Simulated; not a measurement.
# Si_C (−2) in a 54-atom cell of SiC (F-43m)

How does the lattice of SiC (F-43m) respond to Si_C at charge −2, and which states lie at the filling edge? The model is a cell of 54 host atoms with 1 C taken out and 1 Si put in.

Calculated with an electronic-structure code; plane-wave PAW DFT, r2SCAN; relaxation and single points of a defect supercell at fixed charge in a uniform background.

## (1) The structure

The cell holds 54 atoms: 28 Si and 26 C. Its edges and angles: a = 9.242 Å, b = 9.242 Å, c = 9.242 Å, α = 60.0°, β = 60.0°, γ = 60.0°. It derives from SiC (space group F-43m). Nearest the centre at fractional (0.417, 0.417, 0.417): Si28 at 0.00 Å, Si29 at 1.89 Å, Si45 at 1.89 Å, Si33 at 1.89 Å, Si27 at 1.89 Å, C46 at 3.08 Å, C34 at 3.08 Å, C30 at 3.08 Å. The cell carries charge −2.

Screening for the image-charge correction: ε∞ = 7.01, ε0 = 10.34, computed on the host (DFPT, PBEsol, on the LDA cell), and a cell off the functional's own equilibrium shifts the ionic part.

The cell's shortest repeat is 9.2 Å.

The total moment is held at 2 μB.

## (2) Geometry, r2SCAN

Each atom starts 0.05 Å or so off its site in a random direction: a symmetric start keeps its symmetry, and would miss off-centre moves and Jahn–Teller distortions. Forces are taken on a 2×2×2 shifted mesh. The cell holds 2 electrons more than the neutral one, with a uniform background that keeps it neutral on the whole. The moment is locked at 2 μB to get this spin state; other moments, where tried, are runs of their own.

Contents of qm2_M2.relax/input.yaml:

```yaml
crystal:
  lattice:
    - [0.0, 6.53484224, 6.53484224]
    - [6.53484224, 0.0, 6.53484224]
    - [6.53484224, 6.53484224, 0.0]
  atoms:
    - { symbol: Si, position: [0.0, 0.0, 0.0] }
    - { symbol: C, position: [0.08333333, 0.08333333, 0.08333333] }
    - { symbol: Si, position: [0.0, 0.0, 0.33333333] }
    - { symbol: C, position: [0.08333333, 0.08333333, 0.41666667] }
    - { symbol: Si, position: [0.0, 0.0, 0.66666667] }
    - { symbol: C, position: [0.08333333, 0.08333333, 0.75] }
    - { symbol: Si, position: [0.0, 0.33333333, 0.0] }
    - { symbol: C, position: [0.08333333, 0.41666667, 0.08333333] }
    - { symbol: Si, position: [0.0, 0.33333333, 0.33333333] }
    - { symbol: C, position: [0.08333333, 0.41666667, 0.41666667] }
    - { symbol: Si, position: [0.0, 0.33333333, 0.66666667] }
    - { symbol: C, position: [0.08333333, 0.41666667, 0.75] }
    - { symbol: Si, position: [0.0, 0.66666667, 0.0] }
    - { symbol: C, position: [0.08333333, 0.75, 0.08333333] }
    - { symbol: Si, position: [0.0, 0.66666667, 0.33333333] }
    - { symbol: C, position: [0.08333333, 0.75, 0.41666667] }
    - { symbol: Si, position: [0.0, 0.66666667, 0.66666667] }
    - { symbol: C, position: [0.08333333, 0.75, 0.75] }
    - { symbol: Si, position: [0.33333333, 0.0, 0.0] }
    - { symbol: C, position: [0.41666667, 0.08333333, 0.08333333] }
    - { symbol: Si, position: [0.33333333, 0.0, 0.33333333] }
    - { symbol: C, position: [0.41666667, 0.08333333, 0.41666667] }
    - { symbol: Si, position: [0.33333333, 0.0, 0.66666667] }
    - { symbol: C, position: [0.41666667, 0.08333333, 0.75] }
    - { symbol: Si, position: [0.33333333, 0.33333333, 0.0] }
    - { symbol: C, position: [0.41666667, 0.41666667, 0.08333333] }
    - { symbol: Si, position: [0.33333333, 0.33333333, 0.33333333] }
    - { symbol: Si, position: [0.41666667, 0.41666667, 0.41666667] }
    - { symbol: Si, position: [0.33333333, 0.33333333, 0.66666667] }
    - { symbol: C, position: [0.41666667, 0.41666667, 0.75] }
    - { symbol: Si, position: [0.33333333, 0.66666667, 0.0] }
    - { symbol: C, position: [0.41666667, 0.75, 0.08333333] }
    - { symbol: Si, position: [0.33333333, 0.66666667, 0.33333333] }
    - { symbol: C, position: [0.41666667, 0.75, 0.41666667] }
    - { symbol: Si, position: [0.33333333, 0.66666667, 0.66666667] }
    - { symbol: C, position: [0.41666667, 0.75, 0.75] }
    - { symbol: Si, position: [0.66666667, 0.0, 0.0] }
    - { symbol: C, position: [0.75, 0.08333333, 0.08333333] }
    - { symbol: Si, position: [0.66666667, 0.0, 0.33333333] }
    - { symbol: C, position: [0.75, 0.08333333, 0.41666667] }
    - { symbol: Si, position: [0.66666667, 0.0, 0.66666667] }
    - { symbol: C, position: [0.75, 0.08333333, 0.75] }
    - { symbol: Si, position: [0.66666667, 0.33333333, 0.0] }
    - { symbol: C, position: [0.75, 0.41666667, 0.08333333] }
    - { symbol: Si, position: [0.66666667, 0.33333333, 0.33333333] }
    - { symbol: C, position: [0.75, 0.41666667, 0.41666667] }
    - { symbol: Si, position: [0.66666667, 0.33333333, 0.66666667] }
    - { symbol: C, position: [0.75, 0.41666667, 0.75] }
    - { symbol: Si, position: [0.66666667, 0.66666667, 0.0] }
    - { symbol: C, position: [0.75, 0.75, 0.08333333] }
    - { symbol: Si, position: [0.66666667, 0.66666667, 0.33333333] }
    - { symbol: C, position: [0.75, 0.75, 0.41666667] }
    - { symbol: Si, position: [0.66666667, 0.66666667, 0.66666667] }
    - { symbol: C, position: [0.75, 0.75, 0.75] }
  host:
    repeats: [3, 3, 3]
    atoms:
      - { symbol: Si, position: [0.0, 0.0, 0.0] }
      - { symbol: C, position: [0.25, 0.25, 0.25] }
total_charge: -2
basis:
  ecutwfc: 500
  xc_grid: 2
hamiltonian:
  xc: r2scan
kpoints:
  mp_grid: { grid: [2, 2, 2], shift: [0.5, 0.5, 0.5] }
magnetization:
  spin_polarized: true
  initial_magnetization: 2
  spin_locking: { lock_magnetization: hard }
scf:
  occupations: { method: fixed }
  max_iter: 100
output:
  forces: true
  charged_corrections:
    epsilon: 7.01
    static_epsilon: 10.34
    defect_position: [0.416667, 0.416667, 0.416667]
relax:
  f_tol: 0.02
  max_steps: 80
  random_displacement: { amplitude: 0.05, seed: 5668 }
checkpoint:
  write: "../qm2_M2.relax.run"
  compress: false
  write_wavefunctions: true
  write_every: 100000
```

Run with:

```console
$ dft run input.yaml --threads 4 --pin off --max-ram 7536MiB --backend cpu --events-out ev --progress --plain --runs-dir out
```

Numbers of over 12 decimals in the logs are rounded to 6 here.

Output:

```text
[... repeated set-up lines and file paths are left out, and long positions are rounded to six places ...]
Warning: This run holds its total moment fixed (magnetization.spin_locking.lock_magnetization: hard) and mixes its density by anderson or broyden (scf.mixing.algorithm, typed or taken by auto). [...]
Engine: dft, aarch64-unknown-linux-gnu
Pseudopotentials: kind: paw
Pseudopotential: Si, paw, valence charge 4, recommended cutoff 500 eV (meta_gga), Si.paw
Pseudopotential: C, paw, valence charge 4, recommended cutoff 500 eV (meta_gga), C.paw
Functional definition: r2SCAN
  parameter k0 = 0.174
  parameter k1 = 0.065
  parameter a1 = 4.9479
  exchange = r2scan_x(k0 = k0, k1 = k1, a1 = a1)
  correlation = r2scan_c
Crystal: 54 atoms, lattice volume = 558.130 Å³
Basis set: ecut = 500 eV, 14163 PW (Γ), exchange–correlation on 144×144×144 points (8 copies of the dense FFT grid, shifted against one another)
Bands: 164, of which v1, the nominal top of the filled ones, is band 109 counted from 1 (108 counted from 0)
Symmetry: 1 space group operations
k-points: 4 of 8 (time reversal used)
Non-local potential: Si, projectors of the file, l = 0: 2, l = 1: 2, l = 2: 2
Non-local potential: C, projectors of the file, l = 0: 2, l = 1: 2, l = 2: 1
PAW form: soft (Blöchl's): semilocal exchange-correlation on the pseudo side does not see the compensation charge
PAW frozen core: Si, regenerated for the run's functional (the file was generated under x = pbe(κ = 0.804, μ = 0.219515), c = pbe(β = 0.066725))
PAW frozen core: C, regenerated for the run's functional (the file was generated under x = pbe(κ = 0.804, μ = 0.219515), c = pbe(β = 0.066725))
PAW one-centre angular grid: Si, 302 points (default); XC on 160 Gauss nodes
PAW one-centre angular grid: C, 302 points (default); XC on 239 of its mesh's 2573 points in the sphere
Initial density: superposition of atomic densities (chi_scale 0.1, normalization cell)
Starting moments: Σ|m| = 2 μB on 54 of 54 sites
Initial wavefunctions: pseudopotential atomic-orbital guess
Functional: x = r2scan, c = r2scan; τ floored in thin density (d = 2e-4 eV/Å³)
SCF iter   1: F=—  HF=-24449.414716 eV  |F-HF|=—  |Δ(HF+E_count)|=         —  Δρ=7.05e-2 (↑6.88e-2 ↓7.05e-2)  dr2=1.32e2  dr2_τ=3.78e0  dr2_m=3.55e-2  M=2.000 μB ∫|m|=2.000 μB  β_m=1.20  ethr=3.10e-3  ⟨swp⟩=5.0  Hψ=4582  notcnv=0  defer=408
preconditioner: auto → Resta (q_TF=auto, 2.333 Å⁻¹)  ε∞=3.9  [insulator: Δε(μ)=0.066 eV  Ē_g=13.538 eV  n_scr=112 (ndim 8)  ℏωp=23.2 eV  f_vac=0.000  ε∞_Penn≈3.9]
spin=Collinear: Resta preconditioning applied to the charge; magnetization (m = ρ↑ − ρ↓) channel mixes plain (no charge-response kernel on spin).
SCF iter   2: F=—  HF=-24426.197801 eV  |F-HF|=—  |Δ(HF+E_count)|=    2.32e1  Δρ=4.12e-2 (↑4.09e-2 ↓4.12e-2)  dr2=4.48e1  dr2_τ=2.91e-1  dr2_m=1.59e-3  M=2.000 μB ∫|m|=2.036 μB  β_m=1.20  ethr=3.10e-3  ⟨swp⟩=3.0  Hψ=2311  notcnv=0  defer=420  κ⁻¹=1.0e0(r=1)
SCF iter   3: F=—  HF=-24417.882196 eV  |F-HF|=—  |Δ(HF+E_count)|=    8.32e0  Δρ=1.56e-2 (↑1.56e-2 ↓1.56e-2)  dr2=3.99e0  dr2_τ=1.56e-2  dr2_m=1.33e-3  M=2.000 μB ∫|m|=2.089 μB  β_m=1.20  ethr=3.10e-3  ⟨swp⟩=3.0  Hψ=2074  notcnv=0  defer=417  κ⁻¹=7.9e-2(r=2)
SCF iter   4: F=—  HF=-24418.215693 eV  |F-HF|=—  |Δ(HF+E_count)|=   3.33e-1  Δρ=1.01e-2 (↑1.01e-2 ↓1.01e-2)  dr2=1.31e0  dr2_τ=7.18e-3  dr2_m=2.13e-4  M=2.000 μB ∫|m|=2.062 μB  β_m=1.20  ethr=1.83e-3  ⟨swp⟩=3.0  Hψ=1958  notcnv=0  defer=421  κ⁻¹=3.6e-3(r=3)
SCF iter   5: F=—  HF=-24418.421611 eV  |F-HF|=—  |Δ(HF+E_count)|=   2.06e-1  Δρ=1.23e-3 (↑1.23e-3 ↓1.16e-3)  dr2=2.87e-2  dr2_τ=3.83e-4  dr2_m=5.59e-4  M=2.000 μB ∫|m|=2.032 μB  β_m=1.20  ethr=5.99e-4  ⟨swp⟩=2.5  Hψ=1710  notcnv=0  defer=416  κ⁻¹=1.3e-4(r=4)
SCF iter   6: F=—  HF=-24418.428971 eV  |F-HF|=—  |Δ(HF+E_count)|=   7.36e-3  Δρ=6.60e-4 (↑6.56e-4 ↓6.60e-4)  dr2=8.07e-3  dr2_τ=7.06e-5  dr2_m=2.66e-5  M=2.000 μB ∫|m|=2.045 μB  β_m=1.20  ethr=1.32e-5  ⟨swp⟩=3.0  Hψ=1820  notcnv=0  defer=424  κ⁻¹=3.8e-5(r=5)
SCF iter   7: F=—  HF=-24418.428751 eV  |F-HF|=—  |Δ(HF+E_count)|=   2.20e-4  Δρ=4.22e-4 (↑4.16e-4 ↓4.22e-4)  dr2=2.37e-3  dr2_τ=1.79e-5  dr2_m=5.65e-6  M=2.000 μB ∫|m|=2.046 μB  β_m=1.20  ethr=3.70e-6  ⟨swp⟩=2.5  Hψ=2094  notcnv=0  defer=424  κ⁻¹=1.7e-5(r=6)
SCF iter   8: F=—  HF=-24418.429267 eV  |F-HF|=—  |Δ(HF+E_count)|=   5.15e-4  Δρ=1.46e-4 (↑1.43e-4 ↓1.46e-4)  dr2=2.80e-4  dr2_τ=2.17e-6  dr2_m=3.15e-6  M=2.000 μB ∫|m|=2.045 μB  β_m=1.20  ethr=1.09e-6  ⟨swp⟩=2.0  Hψ=1598  notcnv=0  defer=424  κ⁻¹=1.7e-6(r=7)
SCF iter   9: F=—  HF=-24418.429396 eV  |F-HF|=—  |Δ(HF+E_count)|=   1.30e-4  Δρ=5.82e-5 (↑5.58e-5 ↓5.82e-5)  dr2=5.85e-5  dr2_τ=6.68e-7  dr2_m=5.72e-7  M=2.000 μB ∫|m|=2.044 μB  β_m=1.20  ethr=1.29e-7  ⟨swp⟩=2.0  Hψ=1582  notcnv=0  defer=424  κ⁻¹=5.8e-7(r=8)
SCF iter  10: F=—  HF=-24418.429414 eV  |F-HF|=—  |Δ(HF+E_count)|=   1.74e-5  Δρ=2.00e-5 (↑1.98e-5 ↓2.00e-5)  dr2=7.29e-6  dr2_τ=5.15e-8  dr2_m=1.16e-7  M=2.000 μB ∫|m|=2.045 μB  β_m=1.20  ethr=4.59e-9  ⟨swp⟩=2.4  Hψ=4006  notcnv=0  κ⁻¹=2.1e-7(r=8)
SCF iter  11: F=-24418.429411 eV  HF=-24418.429413 eV  |F-HF|=1.33e-6  |Δ(HF+E_count)|=   1.33e-6  Δρ=1.05e-5 (↑1.03e-5 ↓1.05e-5)  dr2=2.27e-6  dr2_τ=8.58e-9  dr2_m=1.58e-8  M=2.000 μB ∫|m|=2.044 μB  ethr=3.34e-9  ⟨swp⟩=3.0  Hψ=2911  notcnv=0
SCF 1 converged in 11 iterations: F = -24418.429411 eV  dr2 = 2.27e-6
  greatest PAW one-centre occupation: 0.794 electrons in one spin orbital (limit 2), on the Si atom at site 27 (counted from 0), in its partial waves of l = 0
relax step   1: F+E_penalty+E_count = -24418.42941122 eV  Δ(F+E_penalty+E_count) = +0.000e0 eV  max|allowed force component| = 7.289e0 eV/Å  Δτ_max = 0.0000 Å  (11 SCF iters, dr2 threshold 1.00e-5 eV, accepted)
[... the SCF cycles and remarks between the steps are left out from here to the last step ...]
relax step   2: F+E_penalty+E_count = -24423.53044601 eV  Δ(F+E_penalty+E_count) = -5.101e0 eV  max|allowed force component| = 1.887e0 eV/Å  Δτ_max = 0.1965 Å  (8 SCF iters, dr2 threshold 1.00e-4 eV, accepted)
relax step   3: F+E_penalty+E_count = -24424.23981995 eV  Δ(F+E_penalty+E_count) = -7.094e-1 eV  max|allowed force component| = 4.503e-1 eV/Å  Δτ_max = 0.0908 Å  (7 SCF iters, dr2 threshold 1.00e-4 eV, accepted)
relax step   4: F+E_penalty+E_count = -24424.20146914 eV  Δ(F+E_penalty+E_count) = +3.835e-2 eV  max|allowed force component| = 4.294e-1 eV/Å  Δτ_max = 0.0927 Å  (9 SCF iters, dr2 threshold 1.27e-5 eV, rejected (line search))
relax step   5: F+E_penalty+E_count = -24424.26940757 eV  Δ(F+E_penalty+E_count) = -2.959e-2 eV  max|allowed force component| = 1.550e-1 eV/Å  Δτ_max = 0.0371 Å  (13 SCF iters, accepted)
relax step   6: F+E_penalty+E_count = -24424.27237043 eV  Δ(F+E_penalty+E_count) = -2.963e-3 eV  max|allowed force component| = 7.098e-2 eV/Å  Δτ_max = 0.0100 Å  (8 SCF iters, dr2 threshold 1.50e-6 eV, accepted)
relax step   7: F+E_penalty+E_count = -24424.27309893 eV  Δ(F+E_penalty+E_count) = -7.285e-4 eV  max|allowed force component| = 1.177e-2 eV/Å  Δτ_max = 0.0029 Å  (7 SCF iters, dr2 threshold 5.97e-7 eV, accepted)
iter 1 solved again at ethr=2.27e-11 eV; its pass at ethr=3.10e-3 eV (dr2=4.95e-8 eV) is discarded
SCF iter   1: F=—  HF=-24424.273099 eV  |F-HF|=—  |Δ(HF+E_count)|=         —  Δρ=1.60e-6 (↑1.60e-6 ↓1.41e-6)  dr2=4.94e-8  dr2_τ=1.34e-10  dr2_m=4.61e-10  M=2.000 μB ∫|m|=2.030 μB  β_m=1.20  ethr=2.27e-11  ⟨swp⟩=1.0  Hψ=3088  notcnv=0  defer=394
SCF iter   2: F=-24424.273099 eV  HF=-24424.273099 eV  |F-HF|=9.04e-9  |Δ(HF+E_count)|=   9.39e-9  Δρ=1.18e-6 (↑1.18e-6 ↓1.11e-6)  dr2=2.96e-8  dr2_τ=7.64e-11  dr2_m=4.79e-11  M=2.000 μB ∫|m|=2.030 μB  ethr=2.27e-11  ⟨swp⟩=1.9  Hψ=2849  notcnv=0
SCF 8 converged in 2 iterations: F = -24424.273099 eV  dr2 = 2.96e-8
relax step   8: F+E_penalty+E_count = -24424.27309893 eV  Δ(F+E_penalty+E_count) = -8.815e-9 eV  max|allowed force component| = 1.178e-2 eV/Å  Δτ_max = 0.0000 Å  (2 SCF iters, accepted)
NSCF: frozen V_eff on 4 k-points
the band table was solved once a step of the walk had ended and its energy, with any forces and stress, was formed, with the checks that follow a solve (7300 applications of the Hamiltonian). They found nothing against the state; [...]
iter 1 solved again at ethr=1.36e-11 eV; its pass at ethr=3.10e-3 eV (dr2=2.95e-8 eV) is discarded
SCF iter   1: F=—  HF=-24424.273099 eV  |F-HF|=—  |Δ(HF+E_count)|=         —  Δρ=1.18e-6 (↑1.18e-6 ↓1.11e-6)  dr2=2.95e-8  dr2_τ=7.65e-11  dr2_m=4.81e-11  M=2.000 μB ∫|m|=2.030 μB  β_m=1.20  ethr=1.36e-11  ⟨swp⟩=1.0  Hψ=3656  notcnv=0
SCF iter   2: F=-24424.273099 eV  HF=-24424.273099 eV  |F-HF|=7.24e-9  |Δ(HF+E_count)|=   6.41e-9  Δρ=9.21e-7 (↑9.21e-7 ↓8.69e-7)  dr2=1.81e-8  dr2_τ=4.50e-11  dr2_m=1.30e-11  M=2.000 μB ∫|m|=2.030 μB  ethr=1.35e-11  ⟨swp⟩=2.5  Hψ=2223  notcnv=0
SCF 9 converged in 2 iterations: F = -24424.273099 eV  dr2 = 1.81e-8
NSCF: frozen V_eff on 4 k-points
the band table was solved once a step of the walk had ended and its energy, with any forces and stress, was formed, with the checks that follow a solve (4711 applications of the Hamiltonian). They found nothing against the state; [...]
SCF converged after 2 iterations
Stability not checked: this state was not tested for a lower state beside it, because the mixer in use, unlike msr1, does not test its closes by its own steps (another_mixer; see scf.mixing.algorithm and scf.lower_state_search)
Magnetization: 2.0000 μB (110.0000 up, 108.0000 down)
Absolute magnetization: 2.0319 μB (∫|ρ↑−ρ↓|, with the PAW one-centre terms)
Spin contamination: 0.0045 ħ² per cell (⟨S²⟩ above its minimum at these occupations)
Per-site moments (μB) at R_I (Å): [(0.00922969, 0.777701), (0.009675, 0.779381), (0.00874991, 0.760872), [... 51 left out ...]
Free energy (F): -24424.273099 eV
Harris-Foulkes:  -24424.273099 eV  (|F-HF|=7.24e-9)
Internal energy: -24424.273099 eV  (E = F + TS)
E sigma→0 (E₀):  -24424.273099 eV
Fermi energy:    12.179908 (↑ 12.659616, ↓ 10.144996) eV
--- Per-component energies (eV) ---
  E_band       = 739.149648
  E_kinetic    = 3686.675465
  E_local      = -2742.750272  (includes V_loc(G=0)·N_el)
  E_nonlocal   = 1377.843317
  E_hartree    = 872.254722
  E_xc         = -2771.796547
  E_vxc        = -3232.311848  (∫ρ·V_xc dr)
  E_paw        = -17170.726599  (= ΣΔE_a)
  E_vpaw       = -246.561805  (= ΣTr[D̂ρ^β])
  E_aug_tail   = 0.000224  (compensation charges beyond the density's cutoff)
  E_vtau       = 151.745242  (kinetic-family band-sum trace: ∫τ·v_τ [+ j·A + Jᵃ·Aᵃ] dr)
  E_ewald      = -7672.989170
  E_core_change = -2.784241  (= ΣΔE_core)
  E_smearing   = -0.000000  (= −TS)
  E_closure    = 0.000000  (closes the sum)
  E_deformation_potential = -36.644576  (in the stress; not in F)
  Σ components = -24424.273099   (vs F -24424.273099, Δ=0.00e0)
--- Forces (eV/Å), atoms counted from 1 ---
  atom   1  Si     0.00064335    -0.00038589     0.00127673
  atom   2  C      0.00083983    -0.00138288     0.00113130
  [... 23 atoms left out ...]
  atom  26  C     -0.00389802     0.00032428     0.01136122
  atom  27  Si     0.00124221    -0.00376919    -0.00307062
  atom  28  Si     0.00454983    -0.00500828     0.00712114
  atom  29  Si     0.00226669    -0.00402190     0.00384565
  atom  30  C     -0.00156834     0.00024579     0.00347239
  [... 1 atom left out ...]
  atom  32  C      0.00004163    -0.00132896     0.00228323
  atom  33  Si    -0.00638184     0.00985037    -0.01179786
  atom  34  C      0.00409351    -0.00068274     0.00218830
  [... 10 atoms left out ...]
  atom  45  Si     0.00549983    -0.00461434    -0.00035014
  atom  46  C      0.00255009     0.00323549    -0.00209030
  [... 8 atoms left out ...]
  max |Σ_I F_I| component: 3.14e-3 eV/Å
--- Charged-cell corrections in eV (Makov–Payne, q = -2.000 e, ε = 10.340) ---
  F (periodic)     = -24424.273099  (uncorrected; the corrections below are reported, never added to it)
  E_corr1          = +0.977063  (monopole, q²α_M/2εL)
  F Makov-Payne    = -24423.296036  (F + E_corr1; no measured alignment; for a localised charge, not one spread in a band: unchecked)
  no potential alignment in this run, which stands beside a crystal: run the host's input off dft write-host-input, and read the two finished runs by dft place-levels (neither reads a slab, a wire or a sheet, whose cell leaves a vacuum)
--- Band table (eV; the first three rows and the last of 8) ---
  k-point 0 ↑: bands = ["-6.6891", "-5.6014", "-4.9498", "-4.9480", [... 156 left out ...] "18.3108", "18.3443", "18.3460", "18.5931"]
  k-point 1 ↑: bands = ["-6.3268", "-5.9535", "-5.5809", "-5.2788", [... 156 left out ...] "18.1823", "18.2319", "18.2828", "18.3605"]
  [... further k-points left out ...]
--- Relaxed structure (8 steps of the walk, 7 accepted, 0 SCFs on fresh bases) ---
  F+E_penalty+E_count = -24424.27309893 eV   max|allowed force component| = 1.178e-2 eV/Å
  atoms:
    - { symbol: Si, position: [-0.000464, -0.000195, 0.000526] }
    - { symbol: C, position: [0.082886, 0.083504, 0.083940] }
    [... 23 atoms left out ...]
    - { symbol: C, position: [0.417194, 0.418164, 0.076880] }
    - { symbol: Si, position: [0.320557, 0.321211, 0.321600] }
    - { symbol: Si, position: [0.415462, 0.415369, 0.416359] }
    - { symbol: Si, position: [0.322121, 0.323250, 0.699027] }
    - { symbol: C, position: [0.416398, 0.417137, 0.756246] }
    [... 1 atom left out ...]
    - { symbol: C, position: [0.416396, 0.755446, 0.078155] }
    - { symbol: Si, position: [0.322655, 0.697804, 0.323756] }
    - { symbol: C, position: [0.416303, 0.756085, 0.417295] }
    [... 10 atoms left out ...]
    - { symbol: Si, position: [0.698208, 0.323120, 0.323125] }
    - { symbol: C, position: [0.755139, 0.417147, 0.417521] }
    [... 8 atoms left out ...]
```

Run time: 7.8 min. Hardware: 4 threads of Arm Neoverse V1, shared host; peak memory 3.3 GiB; 30 min of CPU time.

The steps of the relaxation:

```
step  energy less that of the first step (eV)  largest force component (eV/Å)
   1                                   0.0000                          7.2890
   2                                  -5.1010                          1.8865
   3                                  -5.8104                          0.4503
   4                                  -5.7721                          0.4294
   5                                  -5.8400                          0.1550
   6                                  -5.8430                          0.0710
   7                                  -5.8437                          0.0118
   8                                  -5.8437                          0.0118
```

Relaxation step 4 was tried and not accepted.

The atoms that moved most (Å, from the sites as typed, ahead of the random displacement, the mean shift of all atoms taken out):

```
atom      dx      dy      dz  length
Si27  -0.161  -0.160  -0.161   0.278
Si45  -0.139   0.139   0.141   0.242
Si29   0.140   0.138  -0.137   0.240
Si33   0.136  -0.132   0.136   0.233
 C10   0.015  -0.039  -0.038   0.056
 C26  -0.037  -0.039   0.015   0.056
 C34   0.039   0.002   0.039   0.055
 C22  -0.037   0.017  -0.037   0.055
```

The largest force component ends at 0.0118 eV/Å, within the tolerance of 0.02 eV/Å. The energy fell by 5.84 eV, counted from the randomly displaced start.

Neighbours of Si28 at the end:

```
atom  distance (Å)
Si33         2.131
Si29         2.133
Si45         2.134
Si27         2.142
 C22         3.112
 C26         3.117
 C10         3.118
 C40         3.127
 C24         3.127
 C44         3.133
 C12         3.134
 C32         3.134
 C16         3.136
 C46         3.153
 C30         3.154
 C34         3.157
```

(Part 1 of 3 ends here.)

[Logs are printed without paths, hosts, clocks, repeated set-up lines and the standing remarks that a program may print on its own settings, such as how far it seeks lower states.]

[Hosts, paths, dates, database ids (printed as entryN), source tags and the programs' standing remarks are cut or masked in the printed files.]

[A defect's name tells the site on which it was built; relaxed atoms can leave that site.]

[For some hosts the program warned that the k-mesh of the response run may be too coarse for force constants and the static dielectric constant; such warnings are not shown here.]
